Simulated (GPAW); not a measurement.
## Energy-loss spectra of MgS (Niningerite) at finite momentum

What would EELS show for MgS (Niningerite) at finite q?

Calculated with GPAW 26.7.0; DFT, LDA, plane-wave PAW (GPAW data sets), scalar-relativistic, RPA, finite momentum transfer.

## Step 1: Starting point

The structure is cubic, space group Fm-3m (No. 225). Conventional cell: a = 5.203 Å, b = 5.203 Å, c = 5.203 Å, α = 90.00°, β = 90.00°, γ = 90.00°. Nearest to S lie 6 Mg at 2.60 Å. Nearest to Mg lie 6 S at 2.60 Å. Farther neighbours and most contacts between anions are not listed.

## Step 2: Ground state

First the ground state: is it a metal or has it a gap?

This step: DFT, LDA, plane-wave PAW (GPAW data sets), scalar-relativistic, ground state (GPAW 26.7.0).

Contents of gs.py:

```python
from ase import Atoms
from ase.dft.bandgap import bandgap
from gpaw import GPAW, PW, FermiDirac

atoms = Atoms(['S', 'Mg'],
              cell=[[0.000000000000, 2.601650000000, 2.601650000000],
                    [2.601650000000, 0.000000000000, 2.601650000000],
                    [2.601650000000, 2.601650000000, 0.000000000000]],
              scaled_positions=[[0.500000000000, 0.500000000000, 0.500000000000],
                                [0.000000000000, 0.000000000000, 0.000000000000]],
              pbc=[True, True, True])
atoms.calc = GPAW(mode=PW(400), xc='LDA', kpts={'size': (7, 7, 7), 'gamma': True},
                  occupations=FermiDirac(0.05), maxiter=150, txt='gs.txt')
print('energy (eV)', atoms.get_potential_energy())
print('Fermi level (eV)', atoms.calc.get_fermi_level())
print('valence electrons', atoms.calc.get_number_of_electrons())
print('gap (eV)', bandgap(atoms.calc, output=None)[0])
print('direct gap (eV)', bandgap(atoms.calc, direct=True, output=None)[0])
atoms.calc.write('gs.gpw')
```

The run is started by

```console
$ OMP_NUM_THREADS=1 python gs.py
```

Numbers of over 12 decimals in the logs are rounded to 6 here.

Output:

```text
__  _  _
 | _ |_)|_||  |
 |__||  | ||/\| - 26.7.0

Versions:
  Python: 3.12.14
  ASE:    3.29.0
  Numpy:  2.5.5
  Scipy:  1.18.1
  Libxc:  7.0.0

Input parameters:
  mode=PW(ecut=400.0),
  kpts=MonkhorstPack(size=(7, 7, 7), gamma=True),
  maxiter=150,
  occupations=Occupations(name='fermi-dirac', width=0.05, fixmagmom=False),
  xc=XC(name='LDA')

Diagonalizing LCAO Hamiltonian
Converting LCAO to pw mode

[...]
|         10 |        17.392 |     0.000 |
|         11 |        17.392 |     0.000 |

Gap: 2.781 eV
Transition (v -> c):
  (s=0, k=0, n=7, [0.00, 0.00, 0.00]) -> (s=0, k=16, n=8, [0.43, 0.43, 0.00])
Direct/indirect transitions are different
Direct gap: 3.487 eV
Transition at: (s=0, k=0, n=7, [0.00, 0.00, 0.00])

--- standard output ---
energy (eV) -9.537075
Fermi level (eV) 5.624183
valence electrons 16.0
gap (eV) 2.780553
direct gap (eV) 3.487102
[key lines of the parts left out:]
Converged in 8 steps
Free energy:      -9.537075
dipole moment: (-7.523798, -7.523798, -7.523798)  # |e|*Ang
```

Run time: 4.8 s. Hardware: 1 thread of Arm Neoverse V1, shared host; peak memory 0.12 GiB.

Read-outs, printed or worked out from the files:

- energy: -9.537 eV
- Fermi energy: 5.624 eV
- gap on the k-mesh: 2.781 eV
- direct gap on the mesh: 3.487 eV
- electrons: 16

There is a gap, 2.78 eV on this mesh (points off the mesh can give less).

## Step 3: Bands for the response

At the fixed density, many empty bands are solved on the mesh of the response, since the spectrum sums over them.

This step: DFT, LDA, plane-wave PAW (GPAW data sets), scalar-relativistic, bands at fixed density (GPAW 26.7.0).

Contents of nscf.py:

```python
from ase.dft.bandgap import bandgap
from gpaw import GPAW, FermiDirac

calc = GPAW('gs.gpw').fixed_density(kpts={'size': (13, 13, 13), 'gamma': True}, nbands=34, convergence={'bands': 28},
                                    occupations=FermiDirac(0.001), txt='nscf.txt')
print('gap (eV)', bandgap(calc, output=None)[0])
print('direct gap (eV)', bandgap(calc, direct=True, output=None)[0])
print('top band over the Fermi level (eV)', min(calc.get_eigenvalues(kpt=k)[27] for k in range(len(calc.get_ibz_k_points()))) - calc.get_fermi_level())
calc.write('full.gpw', mode='all')
```

The run is started by

```console
$ OMP_NUM_THREADS=1 python nscf.py
```

Output:

```text
Diagonalizing LCAO Hamiltonian
Converting LCAO to pw mode
convergence criteria:
- Maximum integral of absolute [eigenst]ate change: 4e-08 eV^2 / valence electron
maximum number of iterations: 150

SCF iterations
|iter     |      energy | eigst |  dens |
|iter:   1||             | +3.10 |       |
|iter:   2||             | +1.47 |       |
|iter:   3||             | -0.35 |       |
[...]
|iter:   7||             | -6.27 |       |
|iter:   8||             | -7.16 |       |
|iter:   9||             | -7.80c|       |
SCF steps: 9
  __  _  _
 | _ |_)|_||  |
 |__||  | ||/\| - 26.7.0

Versions:
  Python: 3.12.14
  ASE:    3.29.0
  Numpy:  2.5.5
  Scipy:  1.18.1
  Libxc:  7.0.0

Input parameters:
  mode=PW(ecut=400.0),
  convergence={'bands': 28},
  gpts=array([18, 18, 18]),
  kpts=MonkhorstPack(size=(13, 13, 13), gamma=True),
  maxiter=150,
  nbands=34,
  occupations=Occupations(name='fermi-dirac', width=0.001, fixmagmom=False),
  parallel={},
  xc=XC(name='LDA')

--- standard output ---
gap (eV) 2.628352
direct gap (eV) 3.487102
top band over the Fermi level (eV) 28.312723
```

Wall time 39 s (1 thread); peak memory 0.17 GiB.

Read-outs, printed or worked out from the files:

| Property | Result |
| --- | --- |
| gap on the k-mesh | 2.628 eV |

## Step 4: Loss at finite momentum

The inverse dielectric function at finite momentum is what electrons and inelastic X-rays measure.

This step: DFT, LDA, plane-wave PAW (GPAW data sets), scalar-relativistic, RPA, finite momentum transfer (GPAW 26.7.0).

Contents of eels.py:

```python
import numpy as np
from gpaw.response.df import DielectricFunction

df = DielectricFunction('full.gpw', frequencies={'type': 'nonlinear', 'domega0': 0.03, 'omega2': 8},
                        ecut=80,
                        eta=0.1,
                        nbands=28,
                        txt='df.txt')
for i, q_c in enumerate([[0.0000000000, 0.0000000000, 0.0769230769], [0.0000000000, 0.0000000000, 0.1538461538], [0.0000000000, 0.0000000000, 0.3076923077], [0.0000000000, 0.0000000000, 0.4615384615], [0.0000000000, 0.0000000000, 0.7692307692], [0.0000000000, 0.0000000000, 1.0000000000]]):
    df.get_eels_spectrum(xc='RPA', q_c=np.array(q_c), filename=f'eels_{i}.csv')
```

The run is started by

```console
$ OMP_NUM_THREADS=1 python eels.py
```

Output:

```text
Using integrator: PointIntegrator
NonLinearFrequencyDescriptor(from 0.000 to 109.149 eV, 548 points)
Nonperiodic BCs:  [False False False]
Using integrator: PointIntegrator
NonLinearFrequencyDescriptor(from 0.000 to 109.149 eV, 548 points)
Nonperiodic BCs:  [False False False]

Calculating chi0 body with:
    Ground state adapter containing:
    Number of spins: 1
    Number of kpoints: 2197
    Number of irreducible kpoints: 84
    Number of completely occupied states: 8
    Number of partially occupied states: 8

    Linear response parametrization:
    q_c: [0.0, 0.0, 0.0769230769]
    Number of frequency points: 548
    Planewave cutoff: 80.0
    Number of bands: 28
    Number of planewaves: 59
    Broadening (eta): 0.1

Integrating chi0 body.

Symmetries of q_c:
    Direct symmetries (Uq -> q): 6
    Indirect symmetries (TUq -> q): 0
In total 6 allowed symmetries.

455 groups of equivalent kpoints. 79.289941% reduction.

Integral kind: spectral function
```

The job ended after 75 s (1 thread; peak memory 0.31 GiB).

This step gave:

| Quantity | Value |
| --- | --- |
| centre of weight of the strongest loss peak in the window | 17.70 eV |

The loss function −Im 1/ε(q,E) has structure finer than the step of the table below, so its rows give means over 1 eV, whole bins alone (the curve runs from 0 to 28.2 eV). Peaks (eV: height): q = 0.16 Å⁻¹ 17.3: 3.26; q = 0.32 Å⁻¹ 17.6: 2.56; q = 0.64 Å⁻¹ 20.7: 1.92; q = 0.97 Å⁻¹ 21.3: 1.72, 23.4: 1.73; q = 1.61 Å⁻¹ 24.3: 1.05, 26.3: 1.04, 27.5: 1.13.

The momentum lies along (0.58, 0.58, -0.58); shown as far as the bands summed reach, 28 eV. Loss function −Im 1/ε(q,E) against energy loss; means over each step:

```
energy loss (eV)  q = 0.16 Å⁻¹  q = 0.32 Å⁻¹  q = 0.64 Å⁻¹  q = 0.97 Å⁻¹  q = 1.61 Å⁻¹
               1        7.4e-4        6.9e-4        5.4e-4        4.2e-4        2.9e-4
               2       0.00161       0.00147       0.00115        8.8e-4        6.2e-4
               3       0.00291       0.00253       0.00191       0.00149       0.00104
               4        0.0113       0.00659       0.00425       0.00322       0.00199
               5        0.0356        0.0288        0.0127       0.00807       0.00722
               6        0.0761        0.0724        0.0364        0.0179        0.0229
               7         0.150         0.117        0.0677        0.0343        0.0479
               8         0.161         0.149         0.103        0.0653        0.0941
               9         0.201         0.185         0.146         0.122         0.141
              10         0.268         0.273         0.210         0.162         0.159
              11         0.334         0.302         0.280         0.232         0.195
              12         0.397         0.395         0.350         0.355         0.204
              13         0.482         0.477         0.461         0.417         0.224
              14         0.646         0.643         0.602         0.526         0.231
              15          1.08          1.07          1.06         0.715         0.225
              16          1.84          1.71          1.29         0.746         0.266
              17          2.74          2.37          1.39         0.771         0.338
              18          2.54          2.27          1.51         0.957         0.351
              19          2.16          2.14          1.71          1.14         0.410
              20          1.70          1.83          1.82          1.24         0.449
              21          1.51          1.59          1.76          1.50         0.595
              22         0.955          1.05          1.43          1.53         0.687
              23         0.876         0.954          1.36          1.48         0.851
              24         0.662         0.776          1.14          1.55         0.981
              25         0.569         0.626         0.866          1.33         0.931
              26         0.491         0.515         0.657          1.01          1.00
              27         0.416         0.449         0.514         0.646         0.960
```

## Step 5: Loss with ALDA

ALDA on top of RPA lets exchange and correlation respond too.

This step: DFT, LDA, plane-wave PAW (GPAW data sets), scalar-relativistic, linear-response TDDFT with the ALDA kernel, finite momentum transfer (GPAW 26.7.0).

Contents of eels.py:

```python
import numpy as np
from gpaw.response.df import DielectricFunction

df = DielectricFunction('full.gpw', frequencies={'type': 'nonlinear', 'domega0': 0.03, 'omega2': 8},
                        ecut=80,
                        eta=0.1,
                        nbands=28,
                        txt='df.txt')
for i, q_c in enumerate([[0.0000000000, 0.0000000000, 0.2307692308], [0.0000000000, 0.0000000000, 0.4615384615]]):
    df.get_eels_spectrum(xc='ALDA', q_c=np.array(q_c), filename=f'eels_{i}.csv')
```

The run is started by

```console
$ OMP_NUM_THREADS=1 python eels.py
```

Output:

```text
Using integrator: PointIntegrator
NonLinearFrequencyDescriptor(from 0.000 to 109.149 eV, 548 points)
Nonperiodic BCs:  [False False False]
Using integrator: PointIntegrator
NonLinearFrequencyDescriptor(from 0.000 to 109.149 eV, 548 points)
Nonperiodic BCs:  [False False False]

Calculating chi0 body with:
    Ground state adapter containing:
    Number of spins: 1
    Number of kpoints: 2197
    Number of irreducible kpoints: 84
    Number of completely occupied states: 8
    Number of partially occupied states: 8

    Linear response parametrization:
    q_c: [0.0, 0.0, 0.2307692308]
    Number of frequency points: 548
    Planewave cutoff: 80.0
    Number of bands: 28
    Number of planewaves: 61
    Broadening (eta): 0.1

Integrating chi0 body.

Symmetries of q_c:
    Direct symmetries (Uq -> q): 6
    Indirect symmetries (TUq -> q): 0
In total 6 allowed symmetries.

455 groups of equivalent kpoints. 79.289941% reduction.

Integral kind: spectral function
```

The job ended after 31 s (1 thread; peak memory 0.51 GiB).

This step gave:

| Item | Value |
| --- | --- |
| centre of weight of the strongest loss peak in the window | 18.65 eV |

The loss function −Im 1/ε(q,E) has structure finer than the step of the table below, so its rows give means over 1 eV, whole bins alone (the curve runs from 0 to 28.2 eV). Peaks (eV: height): q = 0.48 Å⁻¹ 19.1: 2.34; q = 0.97 Å⁻¹ 21.3: 1.91, 23.3: 1.82.

The momentum lies along (0.58, 0.58, -0.58); shown as far as the bands summed reach, 28 eV. Loss function −Im 1/ε(q,E) against energy loss; means over each step:

```
energy loss (eV)  q = 0.48 Å⁻¹  q = 0.97 Å⁻¹
               1        6.4e-4        4.7e-4
               2       0.00135        9.8e-4
               3       0.00228       0.00166
               4       0.00488       0.00353
               5        0.0197       0.00892
               6        0.0571        0.0203
               7        0.0973        0.0393
               8         0.125        0.0761
               9         0.171         0.147
              10         0.245         0.196
              11         0.288         0.277
              12         0.366         0.419
              13         0.479         0.482
              14         0.685         0.615
              15          1.10         0.809
              16          1.68         0.827
              17          1.98         0.854
              18          2.06          1.11
              19          2.23          1.32
              20          2.12          1.43
              21          1.76          1.71
              22          1.21          1.60
              23          1.13          1.58
              24         0.857          1.47
              25         0.638          1.18
              26         0.502         0.834
              27         0.382         0.517
```

## Step 6: What came out

```json
{"centre of weight of the strongest loss peak in the window (loss at finite momentum, q = 0.16 per Å)": "17.7 eV", "centre of weight of the strongest loss peak in the window (loss with ALDA, q = 0.48 per Å)": "18.7 eV"}
```

In words: At q = 0.16 Å⁻¹ the loss function has distinct maxima near 17.3 eV. Loss at finite momentum: the centre of weight of the main loss peak, taken over the points above half height, moves from 17.7 eV at q = 0.16 Å⁻¹ to 19.8 eV at 0.64 Å⁻¹. Heights and fine structure depend on the k-mesh and the broadening typed. The window ends at 28 eV, and stronger loss can lie above it. Excitons are missing, and the LDA gap sets the onset of loss too low as a rule.

[Machine, clock and banner lines and Python warnings are left out of the logs.]

[Logs are printed without paths, hosts, clocks, repeated set-up lines and the standing remarks that a program may print on its own settings, such as how far it seeks lower states.]

[Hosts, paths, dates, database ids (printed as entryN), source tags and the programs' standing remarks are cut or masked in the printed files.]
